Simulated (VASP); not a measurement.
# Bulk modulus and pressure derivative of KMgF₃ from a normalised-stress plot

KMgF₃ is a cubic perovskite used as a scintillator host. Its equation of state turns a cell volume measured under load into a pressure. We ask what bulk modulus $B_0$ and pressure derivative $B'$ follow from six computed pressures, and whether the fitted law returns the pressure of a seventh run withheld from the fit.

## The straight line in the strain

The Eulerian strain, positive in compression, is

$$f=\tfrac12\left[(V_0/V)^{2/3}-1\right],$$

where $V_0$ is the volume at zero pressure. The energy of the static crystal is expanded about $V_0$ and cut after the cubic term:

$$E=E_0+\tfrac92B_0V_0f^2\left[1+(B'-4)f\right].$$

This cut is the only approximation in the form of the law. With $df/dV=-(1+2f)^{5/2}/(3V_0)$, the pressure $P=-(dE/df)(df/dV)$ becomes

$$P=3B_0f(1+2f)^{5/2}\left[1+\tfrac32(B'-4)f\right].$$

Dividing out the known factor defines the normalised stress,

$$F=\frac{P}{3f(1+2f)^{5/2}}=B_0+\tfrac32B_0(B'-4)f.$$

The intercept is $B_0$. The slope vanishes for $B'=4$ and is positive for larger $B'$.

## The volume of zero pressure

The pressures come from the stress theorem in Kohn–Sham DFT with the MS2 functional. Starting structures of one or more of the runs came from the Crystallography Open Database. In the cubic perovskite structure every atom sits on a position fixed by symmetry, so scaling the cell leaves no internal coordinate to relax, and the stress is isotropic.

| quantity | symbol | value | unit | origin |
| --- | --- | --- | --- | --- |
| volume an atom at the scale 0.98 | $V_{-}$ | 12.3860 | Å³ | computed [1] |
| pressure there (a third of the trace of the stress) | $P_{-}$ | 1.607 | GPa | computed [1] |
| volume an atom at the scale 1 | $V_{c}$ | 12.6388 | Å³ | computed [1] |
| pressure there (a third of the trace of the stress) | $P_{c}$ | −0.022 | GPa | computed [1] |
| volume an atom at the scale 1.02 | $V_{+}$ | 12.8916 | Å³ | computed [1] |
| pressure there (a third of the trace of the stress) | $P_{+}$ | −1.481 | GPa | computed [1] |
| volume an atom of the withheld run | $V^*$ | 12.1332 | Å³ | from the cell |

[1] Computed: VASP 6.6.1, plane waves and PAW, Kohn-Sham DFT, MS2.

Since $f$ needs $V_0$, we first pass a parabola through the three middle rows. Its slope and curvature at $V_c$ are

$$D_1=\frac{P_+-P_-}{V_+-V_-}=\frac{-1.481-1.607}{12.8916-12.3860}=-6.108\ \text{GPa/Å}^3,$$

$$D_2=\frac{2}{V_+-V_-}\left[\frac{P_+-P_c}{V_+-V_c}-\frac{P_c-P_-}{V_c-V_-}\right]$$

$$=\frac{2}{0.5056}\left[\frac{-1.481+0.022}{12.8916-12.6388}-\frac{-1.629}{0.2528}\right]=2.66\ \text{GPa/Å}^6.$$

The root near $V_c$ is

$$V_0=V_c-\frac{P_c}{D_1}-\frac{D_2(P_c/D_1)^2}{2D_1}$$

$$=12.6388-0.003602-\frac{3.451\times10^{-5}}{2(-6.108)}=12.6352\ \text{Å}^3\ \text{per atom}.$$

The curvature term is only about $3\times10^{-6}$ Å³.

## The fit

For the most compressed row,

$$f=\tfrac12\left[(12.6352/11.8805)^{2/3}-1\right]=0.02096,$$

$$F=\frac{5.465}{3(0.02096)(1+2\times0.02096)^{5/2}}=78.4\ \text{GPa}.$$

The other rows follow in the same way. The row at $V_c$ is left out, because $P$ and $f$ both nearly vanish there and their ratio is poorly determined.

Runs in the fit, with the Eulerian strain and the normalised stress; u = 100f less its mean, w = F less its mean; the sums of the last two columns are S_xx and S_xy (computed: VASP 6.6.1, plane waves and PAW, Kohn-Sham DFT, MS2):

| V (Å³ an atom) | P (GPa) | 100f | F (GPa) | u | w | u² | u·w |
| --- | --- | --- | --- | --- | --- | --- | --- |
| 11.8805 | 5.465 | 2.096 | 78.4 | 2.3190 | 1.40 | 5.378 | 3.2466 |
| 12.3860 | 1.607 | 0.668 | 77.6 | 0.8910 | 0.60 | 0.794 | 0.5346 |
| 12.8916 | −1.481 | −0.665 | 76.8 | −0.4420 | −0.20 | 0.195 | 0.0884 |
| 13.1444 | −2.785 | −1.300 | 76.3 | −1.0770 | −0.70 | 1.160 | 0.7539 |
| 13.3971 | −3.955 | −1.914 | 75.9 | −1.6910 | −1.10 | 2.859 | 1.8601 |
| sum |  | −1.115 | 385.0 |  |  | 10.386 | 6.4836 |
| mean |  | −0.2230 | 77.00 |  |  |  |  |

With $X=100f$, least squares gives the slope and the intercept:

$$b=\frac{S_{xy}}{S_{xx}}=\frac{6.4836}{10.386}=0.624\ \text{GPa},$$

$$B_0=\bar F-b\bar X=77.00-0.624(-0.2230)=77.14\ \text{GPa}.$$

Because $b$ is the slope in $100f$, $dF/df=100b$, and

$$B'=4+\frac{2(100b)}{3B_0}=4+\frac{2\times100\times0.624}{3\times77.14}=4.54.$$

Residuals of the line, F less (intercept + slope × 100f) (arithmetic):

| 100f | F | line | residual |
| --- | --- | --- | --- |
| 2.096 | 78.4 | 78.45 | −0.05 |
| 0.668 | 77.6 | 77.56 | 0.04 |
| −0.665 | 76.8 | 76.73 | 0.07 |
| −1.300 | 76.3 | 76.33 | −0.03 |
| −1.914 | 75.9 | 75.95 | −0.05 |

The scatter is the root of the summed squared residuals over $n-2=3$:

$$s=\sqrt{\sum r_i^2/3}=0.065\ \text{GPa}.$$

Here the line values are carried to four decimals; the rounded residuals in the table change the last digit by one. The residuals are no larger than the rounding step of $F$, so their pattern carries little information.

The plot is far more sensitive to $V_0$. An error $\delta V_0$ shifts every $f$ by about $\delta V_0/(3V_0)$ and changes $F$ by the fraction $-\delta f/f$, with opposite signs on the two sides of $V_0$. The line then bends into a hyperbola.

## The withheld volume

At $V^*=12.1332$ Å³ per atom,

$$100f^*=50\left[(12.6352/12.1332)^{2/3}-1\right]=1.370,$$

$$c^*=3f^*(1+2f^*)^{5/2}=3(0.01370)(1.02740)^{5/2}=0.04397.$$

The predicted pressure is

$$P^*=c^*(B_0+100f^*b)=0.04397(77.14+0.624\times1.370)=3.429\ \text{GPa}.$$

Keeping the intercept but setting $B'=4$ gives

$$P_2^*=0.04397\times77.14=3.392\ \text{GPa}.$$

The standard error of $F$ for a new row, and the same error as a pressure, are

$$\sigma_{\rm pred}=0.065\sqrt{1+\frac15+\frac{(1.370+0.2230)^2}{10.386}}=0.078\ \text{GPa},$$

$$\sigma_P=0.04397\times0.078=0.0034\ \text{GPa}.$$

The scatter of computed rows is misfit and rounding, so this error is a guide without a confidence level.

| step | symbol | value | unit |
| --- | --- | --- | --- |
| slope of P in V at the middle row | $D_1$ | −6.108 | GPa/Å³ |
| curvature of P in V | $D_2$ | 2.66 | GPa/Å⁶ |
| volume of zero pressure | $V_0$ | 12.6352 | Å³ |
| slope of F in 100f | $b$ | 0.624 | GPa |
| bulk modulus, the intercept | $B_0$ | 77.14 | GPa |
| scatter about the line | $s$ | 0.065 | GPa |
| pressure derivative | $B'$ | 4.54 | – |
| 100f at the withheld volume | $100f^*$ | 1.370 | – |
| factor that turns F into P there | $c^*$ | 0.04397 | – |
| predicted pressure, third order | $P^*$ | 3.429 | GPa |
| predicted pressure with B' fixed at 4 (a level line at the intercept) | $P^*_{2}$ | 3.392 | GPa |
| standard error of F at the withheld strain | $\sigma_{\rm pred}$ | 0.078 | GPa |
| the same as a pressure | $\sigma_P$ | 0.0034 | GPa |

| quantity | this estimate | held against | unit | estimate less reference |
| --- | --- | --- | --- | --- |
| pressure at the withheld volume, third-order line | 3.429 | 3.427 (a) | GPa | +0.0020 (+0.1 %) |
| pressure there, second order (B' = 4) | 3.392 | 3.427 (a) | GPa | −0.035 (−1.0 %) |
| bulk modulus, against a third-order fit to the total energies of all seven volumes | 77.14 | 76.25 (b) | GPa | +0.89 (+1.2 %) |
| pressure derivative, against that fit | 4.54 | 4.30 (b) | – | +0.24 (+5.6 %) |
| volume of zero pressure, against the minimum of that fit | 12.6352 | 12.684 (b) | Å³ | −0.049 (−0.4 %) |
| bulk modulus, against measurement (B0 from second-order Birch-Murnaghan fit of P-V data to 40 GPa) | 77.14 | 71.2 (c) | GPa | +5.9 (+8.3 %) |

(a) Full calculation of the withheld volume, by VASP 6.6.1, plane waves and PAW, Kohn-Sham DFT, MS2.

(b) Full calculation: VASP 6.6.1, plane waves and PAW, Birch-Murnaghan fit, MS2.

(c) Measured: "High-pressure structural, elastic and electronic properties of the scintillator host material, KMgF_3" (2007, arXiv:cond-mat/0703621); high-pressure synchrotron powder x-ray diffraction; polycrystalline powder in diamond-anvil cell, silicone fluid medium; equation-of-state fit parameter, obtained together with B0' = 4.7(3); not quite like for like: nonhydrostatic; stated uncertainty 0.28 %.

## What the comparison shows

The plot gives $B_0=77.14$ GPa and $B'=4.54$, and its third-order line agrees with the withheld run within $\sigma_P$. The $B'=4$ estimate is low by about ten times $\sigma_P$, so the slope is needed even at this modest strain. The test is an interpolation, and it cannot reveal an error shared by all the stresses.

The fit to the total energies does reveal one. Its minimum lies 0.049 Å³ above the volume of zero stress, which corresponds to a pressure offset of roughly 0.3 GPa. Differences of the total energy between neighbouring volumes show an offset of about this size over the whole range. An incomplete plane-wave basis makes the stress too tensile and gives this sign; that cause is argued, not tested with a larger basis.

The offset also bears on the modulus. From $B'=dB/dP$ and $dP=-B\,dV/V$ we have $dB/B=-B'\,dV/V$. A volume smaller by 0.4 % therefore raises $B$ by nearly 2 %, enough to account for the 1.2 % excess over the energy fit.

The difference of 0.24 in $B'$ is not rounding: a change of 0.1 GPa in $F$ at the most compressed row moves $B'$ by only about 0.02. The energy differences show that the offset between the two kinds of pressure varies unevenly, by a few hundredths of a GPa, from one interval to the next, which is enough to move $B'$ by this much. The energy fit is the more exposed, since $B'$ requires a third derivative of the energy but only a second derivative of the pressure.

The measured modulus comes from powder diffraction in a diamond-anvil cell with silicone fluid, and the computed value is 5.9 GPa higher. The energy fit is also about 5 GPa too high, so the stress offset explains only a small part. Zero-point motion and heating to room temperature typically expand an ionic fluoride by one or two per cent in volume. By the relation above, this would lower the modulus by roughly 5 to 9 %, which could account for most or all of the rest. This is an argued estimate, and an error of the functional of a few per cent is not separated from it.

The measured value has its own doubts. It is described as a second-order fit, which in the present notation fixes $B'=4$, yet it is quoted with $B'=4.7(3)$. In a fit reaching 40 GPa, where typical strains are about 0.06, holding $F$ fixed gives $\delta B_0\approx-\tfrac32B_0f\,\delta B'$. The doubt of 0.3 in $B'$ then means about 2 GPa in $B_0$, far more than the stated 0.28 %. Nonhydrostatic load usually makes a sample look stiffer, so correcting for it would probably widen the gap.

## Range of use

The fitted line is supported for strains between about −0.02 and 0.02, or pressures from about −4 to 5.5 GPa. At 40 GPa the strain is near 0.1; there the next term of the expansion may curve the plot, and further runs must fix it. A structural transition would require a separate fit for each phase.

At finite temperature the Helmholtz free energy replaces $E$, and $V_0$, $B_0$ and $B'$ become functions of temperature. Quasiharmonic phonons supply them while the vibrations remain nearly harmonic, and molecular dynamics takes over near melting. Doping changes all three parameters and calls for a new set of runs. Under nonhydrostatic load the full set of elastic constants replaces the single modulus.

Measured cost of this study's runs, whether or not they are used above (VASP, MS2, KMgF3, 5 atoms, cutoff 520 eV), all on 2 MPI ranks of AMD EPYC 9R45 (Zen 5), shared host:

| run | k-mesh | runs | wall time |
| --- | --- | --- | --- |
| cell relaxation | 6×6×6 | 1 | 41 s |
| SCF | 6×6×6 | 5 | 27 to 28 s each |
| SCF and bands | 6×6×6 | 1 | 97 s |
| SCF and DOS | 8×8×8 | 1 | 62 s |
